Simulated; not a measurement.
# Charge state +1 of Li_i (void) in ZnS (F-43m), part 2 of 2

Wanted: the geometry of Li_i (void) at charge +1 in ZnS (F-43m), and the states that it brings. We take a cell of 54 host atoms with 1 Li put in.

Plane-wave PAW DFT, r2SCAN; relaxation and single points of a defect supercell at fixed charge in a uniform background.

So far: The structure; Geometry, r2SCAN.

## 3. Single point on the relaxed structure

Level of this step: plane-wave PAW DFT, r2SCAN; single point of a charged defect supercell on the structure relaxed with r2SCAN; PAW set soft_1.

The relaxed structure is kept and the sampling changed to a 2×2×2 shifted mesh. This run also reports how far each state near the gap is spread.

The sampling is now a 2×2×2 shifted mesh.

File qp1.point/input.yaml:

```yaml
crystal:
  checkpoint: "../qp1.relax.run"
  host: checkpoint
total_charge: 1
basis:
  ecutwfc: 500
  xc_grid: 2
hamiltonian:
  xc: r2scan
  pseudopotentials: { kind: paw, paw: { folder: soft_1 } }
kpoints:
  mp_grid: { grid: [2, 2, 2], shift: [0.5, 0.5, 0.5] }
scf:
  occupations: { method: fermi_dirac, width: 0.01 }
  max_iter: 60
output:
  forces: true
  eigenvalues: true
  charged_corrections:
    epsilon: 6.09
    static_epsilon: 9.21
    defect_position: [0.083333, 0.75, 0.75]
  eigenstates: { localisation: true }
  populations: true
  band_densities: [{ bands: [v1, v1] }, { bands: [c1, c1] }]
  write_density: true
  write_potential: true
  volumetric_format: npy
  elf: true
checkpoint:
  read: "../qp1.relax.run"
  write: "../qp1.point.run"
  compress: false
  write_wavefunctions: false
  write_every: 100000
```

Run with:

```console
$ dft run input.yaml --threads 4 --pin off --max-ram 15073MiB --backend cpu --events-out ev --progress --plain --runs-dir out
```

Numbers of over 12 decimals in the logs are rounded to 6 here.

The log of the run:

```text
[...]
crystal.checkpoint: the structure is that of <dir>, a `relax` run, at its step 4: its result, under r2scan at a charge of 1 e; 55 atoms read, 0 with a starting moment; crystal.structure_sha256 for this input is
[...]
Crystal: 55 atoms, lattice volume = 1057.178 Å³
Basis set: ecut = 500 eV, 26813 PW (Γ), exchange–correlation on 180×180×180 points (8 copies of the dense FFT grid, shifted against one another)
Bands: 299, of which v1, the nominal top of the filled ones, is band 244 counted from 1 (243 counted from 0)
Symmetry: 1 space group operations
[...]
k-points: 4 of 8 (time reversal used)
[...]
Stability of the state it starts from, as read at its close in the unpolarized treatment: not read negative (Ritz values of 1 − χ₀K, real part plus size of imaginary part, from 1.1 to 1.1, by its mixing steps under no symmetry)
[...]
SCF iter   8: F=-114515.909576 eV  HF=-114515.909576 eV  |F-HF|=1.67e-9  |Δ(HF+E_count)|=   1.31e-7  Δρ=1.73e-6  dr2=2.01e-8  dr2_τ=6.51e-10  ethr=2.05e-11  ⟨swp⟩=25.5  Hψ=14997  notcnv=0
SCF 1 converged in 8 iterations: F = -114515.909576 eV  dr2 = 2.01e-8
[...]
SCF converged after 8 iterations
Free energy (F): -114515.909576 eV
[...]
Internal energy: -114515.909576 eV  (E = F + TS)
E sigma→0 (E₀):  -114515.909576 eV
Fermi energy:    7.190731 eV
[...]
--- Forces (eV/Å), atoms counted from 1 ---
  atom   1  Zn     0.01783940     0.02689673     0.02120208
  atom   2  S     -0.01852632    -0.02142517    -0.02755494
  [... 2 atoms left out ...]
  atom   5  Zn     0.03615148     0.01462735     0.03783928
  [... 4 atoms left out ...]
  atom  10  S     -0.06021007    -0.03067743    -0.03022356
  [... 1 atom left out ...]
  atom  12  S     -0.01749743     0.00688020    -0.02338964
  atom  13  Zn     0.02947545     0.03264668     0.01759628
  [... 3 atoms left out ...]
  atom  17  Zn     0.02456401     0.01951476     0.02337480
  [... 17 atoms left out ...]
  atom  35  Zn     0.01246230     0.02738531     0.03256525
  [... 12 atoms left out ...]
  atom  48  S     -0.03087284    -0.02809949    -0.06111125
  [... 3 atoms left out ...]
  atom  52  S     -0.03182710    -0.05842421    -0.03226242
  [... 1 atom left out ...]
  atom  54  S      0.00423770    -0.02170482    -0.02279681
  atom  55  Li    -0.00321965    -0.01224113    -0.00683656
  max |Σ_I F_I| component: 1.11e-3 eV/Å
--- Charged-cell corrections in eV (Makov–Payne, q = +1.000 e, ε = 6.090 of the electrons, 9.210 with the ions) ---
[...]
E_corr1          = +0.335193  (monopole, q²α_M/2εL)
  F Makov-Payne    = n/a  (the rows are of the electrons' constant alone; dft place-levels tells what screens the charge)
[...]
--- Band table (eV) ---
[...]
[... further k-points left out ...]
--- Löwdin populations: 55 sites ---
  site symbol       q [e]
     0     Zn     10.6730
     1      S      7.1234
  [... 2 atoms left out ...]
     4     Zn     10.6800
  [... 4 atoms left out ...]
     9      S      7.1212
  [... 1 atom left out ...]
    11      S      7.1212
    12     Zn     10.6801
  [... 3 atoms left out ...]
    16     Zn     10.6807
  [... 17 atoms left out ...]
    34     Zn     10.6800
  [... 12 atoms left out ...]
    47      S      7.1211
  [... 3 atoms left out ...]
    51      S      7.1210
  [... 1 atom left out ...]
    53      S      7.1210
    54     Li      2.3999
  spilling = 0.010544 (of n_electrons = 488.000000)
--- Band densities, each state counted as filled ---
  window                                       electrons  max residual (eV)  cut levels
  bands: [v1, v1]                               2.000000             2.8e-9           1
  bands: [c1, c1]                               2.000000             3.5e-4           0
```

Wall time 3.7 min (4 threads of Arm Neoverse V1, shared host); peak memory 7.2 GiB; 14 min of CPU time.

Under r2SCAN at a 2×2×2 shifted mesh the largest force component on this structure is 0.06 eV/Å.

From eigenstates.tsv, first k-point; energies on the run's zero. The participation number counts the atoms that a state is spread over, of 55; bands count from 0.

| spin | band | energy (eV) | occupation | participation | largest share on | share |
| --- | --- | --- | --- | --- | --- | --- |
| both | 238 | 4.981 | 2.00 | 36.0 | S50 | 0.04 |
| both | 239 | 5.096 | 2.00 | 41.2 | S20 | 0.05 |
| both | 240 | 5.171 | 2.00 | 42.4 | S24 | 0.04 |
| both | 241 | 5.171 | 2.00 | 42.4 | S2 | 0.04 |
| both | 242 | 5.591 | 2.00 | 40.2 | S20 | 0.04 |
| both | 243 | 5.591 | 2.00 | 40.2 | S20 | 0.04 |
| both | 244 | 8.783 | 0.00 | 53.1 | Zn13 | 0.03 |
| both | 245 | 9.440 | 0.00 | 45.0 | Zn25 | 0.03 |
| both | 246 | 9.647 | 0.00 | 43.4 | Zn17 | 0.04 |
| both | 247 | 9.813 | 0.00 | 40.9 | Zn35 | 0.05 |
| both | 248 | 9.814 | 0.00 | 40.7 | Zn5 | 0.05 |

Under r2SCAN at the first k-point of a 2×2×2 shifted mesh, the highest filled state is spread over 40 of 55 atoms, and the lowest empty one, 3.19 eV above it, is spread over 53 of 55 atoms.

Valence electrons by atom (Löwdin), nearest atoms first, with the excess over far atoms of the same element, which can also hold differences between inequivalent host sites (the log counts sites from 0):

| atom | distance from the centre (Å) | electrons | excess |
| --- | --- | --- | --- |
| Li55 | 0.01 | 2.400 | - |
| Zn13 | 2.50 | 10.680 | 0.010 |
| Zn17 | 2.51 | 10.681 | 0.011 |
| Zn5 | 2.51 | 10.680 | 0.010 |
| Zn35 | 2.51 | 10.680 | 0.010 |
| S48 | 2.64 | 7.121 | -0.001 |
| S10 | 2.65 | 7.121 | -0.001 |
| S12 | 2.65 | 7.121 | -0.001 |

Smooth density of the highest filled band in the ac plane at fractional y = 0.750, through the centre, with atoms of Li within 0.45 Å of it.

Values in units of 1e-4 Å⁻³, 13 rows by 16 columns, each cell a mean:
```
4.3 1.3 1.6 1.7 5.5 7.2 2.7 2.2 1.9 4.2 8.2 4.5 1.5 1.9 1.5 4.3
3.0 1.9 5.3 4.8 1.5 3.9 2.7 4.4 8.4 3.2 3.3 4.1 2.1 6.0 3.9 1.4
0.7 0.6 2.3 4.4 2.1 0.4 0.3 1.2 5.2 4.8 1.2 0.3 0.4 2.6 4.1 1.8
0.9 0.3 0.7 2.3 2.8 0.9 0.1 0.2 2.3 4.7 2.5 0.5 0.1 0.6 2.1 2.2
3.2 1.1 1.3 1.8 5.1 3.1 1.0 0.6 1.6 6.6 7.7 3.4 0.8 0.6 2.0 3.6
2.8 1.8 4.6 3.6 1.5 2.7 1.8 2.3 3.0 2.0 6.3 5.8 2.2 3.2 1.2 1.6
0.5 0.6 2.9 5.5 2.6 0.5 0.4 1.2 4.1 3.2 0.8 0.9 0.9 3.2 3.3 0.9
0.5 0.0 0.4 2.4 2.5 0.9 0.1 0.2 1.6 2.8 1.4 0.2 0.1 1.0 3.0 2.1
3.5 0.8 0.7 4.1 7.6 5.4 1.2 0.5 2.4 7.8 6.9 2.3 0.4 0.9 7.1 7.5
7.1 2.9 4.7 2.7 3.9 6.9 3.1 3.5 3.6 3.6 7.8 5.4 2.0 2.7 2.1 6.0
2.4 1.8 6.2 8.4 2.6 1.8 1.5 3.9 9.5 4.6 1.8 2.3 1.4 4.4 3.3 1.2
0.2 0.1 1.0 3.1 2.4 0.6 0.1 0.5 2.7 3.0 1.0 0.1 0.1 1.0 1.9 0.9
1.0 0.1 0.4 3.9 5.6 3.0 0.5 0.3 2.0 5.6 4.1 1.3 0.2 0.6 2.6 2.4
```
Columns run along a (11.4 Å), rows up along c (11.4 Å). Atoms in or near the plane, at fractional coordinates: Li at (0.08, 0.75).

Smooth density of the lowest empty band in the ac plane at fractional y = 0.750, through the centre, with atoms of Li within 0.45 Å of it.

Ten steps, logarithmic in the rise over the least value, from '0' (0.19 × 1e-3 Å⁻³) to '9' (5.77 × 1e-3 Å⁻³), each cell a mean:
```
99876678877776555677667766678999
99865456788776533456777654356899
98865433578886520035677653223578
88765543467887641003567765333457
66655554457888764223467776655456
65775666677888876655567778777777
87676788888998888776677788899988
98766789999999888887677777899999
99866678999999877787667766789999
99865457899999765667777765568999
99875434689999764346787764335799
99875432468999864214677765323578
88876532357888875323467776533457
78877655556788876544566777665566
77777777677788877766666777777777
77766677777777777776677666777777
66655567766776666676566655567776
77643235677776533456666653235777
87653002467776420035677653213578
88764200256776531003577765444467
88876533345677653224567877766677
88888766556677766555677888888888
99888887777777777777777888999999
99888888877776667777777777899999
```
Columns run along a (11.4 Å), rows up along c (11.4 Å). Atoms in or near the plane, at fractional coordinates: Li at (0.08, 0.75).

ELF in the ac plane at fractional y = 0.750, through the centre, with atoms of Li within 0.45 Å of it. It is the smooth field of the valence electrons, not physical close to the nuclei.

Ten even steps from '0' (0.01) to '9' (0.94), each cell a mean:
```
11100001111110000111111100001111
11101111111111111111111111111111
22111221111111112211111111222111
00001222100000012221000000122210
01200111100000001111000000011110
04981011100000000111000000000110
10583011111000000111110000001111
21000012111110000111111000011111
11100011111111000111111100001111
11111111111111111111111110111111
11101221111111112111111111121111
00000222100000011211000000122110
00000011100000000111000000011100
00000001100000000011000000000100
10000011111000000111110000001111
11000011111110000111111000001111
11100001111110000111111100001111
11111111111111111111111111111111
11111221111111112211111111121111
01000122100000012221001000122100
00000011100000001111000000011100
00000001100000000011000000001110
10000011111000000111110000011111
11000011111110000111111000001111
```
Columns run along a (11.4 Å), rows up along c (11.4 Å). Atoms in or near the plane, at fractional coordinates: Li at (0.08, 0.75).

From the caveats of place-levels on the r2SCAN run of this state at a 2×2×2 shifted mesh, each cut to its opening words:

- charge +1: it parts from the run at its places by a charge that spreads by about 3.1 Å along one vector (1.6 Å or more is wide), by its potential at epsilon 6.09, taken [...]
- charge +1: its alignment with the host at atomic sites is doubtful: the mean over the far sites moves by -0.0619 eV from their farther parts to their nearer, more than [...]

## 4. Outcome

```
charge                                                                 : +1
total moment                                                           : none, the run has no spin polarisation
energy gained in the first finished relaxation of this state as set up : 0.95 eV, from the start as set up
largest displacement from the places given at the start                : 0.18 Å
neighbours of Li55                                                     : Zn 2.50, Zn 2.51, Zn 2.51, Zn 2.52, S 2.65, S 2.65, S 2.65, S 2.66, S 2.66, S 2.66 Å
highest filled state at the first k-point                              : spread over 40 of 55 atoms
lowest empty state at the first k-point                                : 3.19 eV above it, spread over 53 of 55 atoms
```

What this shows: At charge +1 the cell relaxes by 0.95 eV from its start (a figure that depends in part on that start) in its first finished relaxation; after the last one (r2SCAN) atoms stand up to 0.18 Å from the places given at the start; at the first k-point the highest filled state is spread over 40 of 55 atoms and the lowest empty one lies 3.19 eV above it. place-levels (r2SCAN) holds charge +1 at 0 μB, and puts (+1/0) at 2.70 eV (with band filling) above the valence top, with a gap of 2.70 eV. The energy fell by 0.955 eV from the randomly displaced start; against the sites as typed, Zn17 ends farthest off, by 0.18 Å, once the mean shift is taken out. Against a neutral run at the same places, place-levels reads the difference in charge as wide (3.11 Å where it is widest against the cell, wide from 1.62 Å); the carrier so read can be that of either run. What this leaves open: r2SCAN makes the gap too small and tends to spread out bound carriers.

[Logs are printed without paths, hosts, clocks, repeated set-up lines and the standing remarks that a program may print on its own settings, such as how far it seeks lower states.]

[Hosts, paths, dates, database ids (printed as entryN), source tags and the programs' standing remarks are cut or masked in the printed files.]

[A defect's name tells the site on which it was built; relaxed atoms can leave that site.]

[For some hosts the program warned that the k-mesh of the response run may be too coarse for force constants and the static dielectric constant; such warnings are not shown here.]
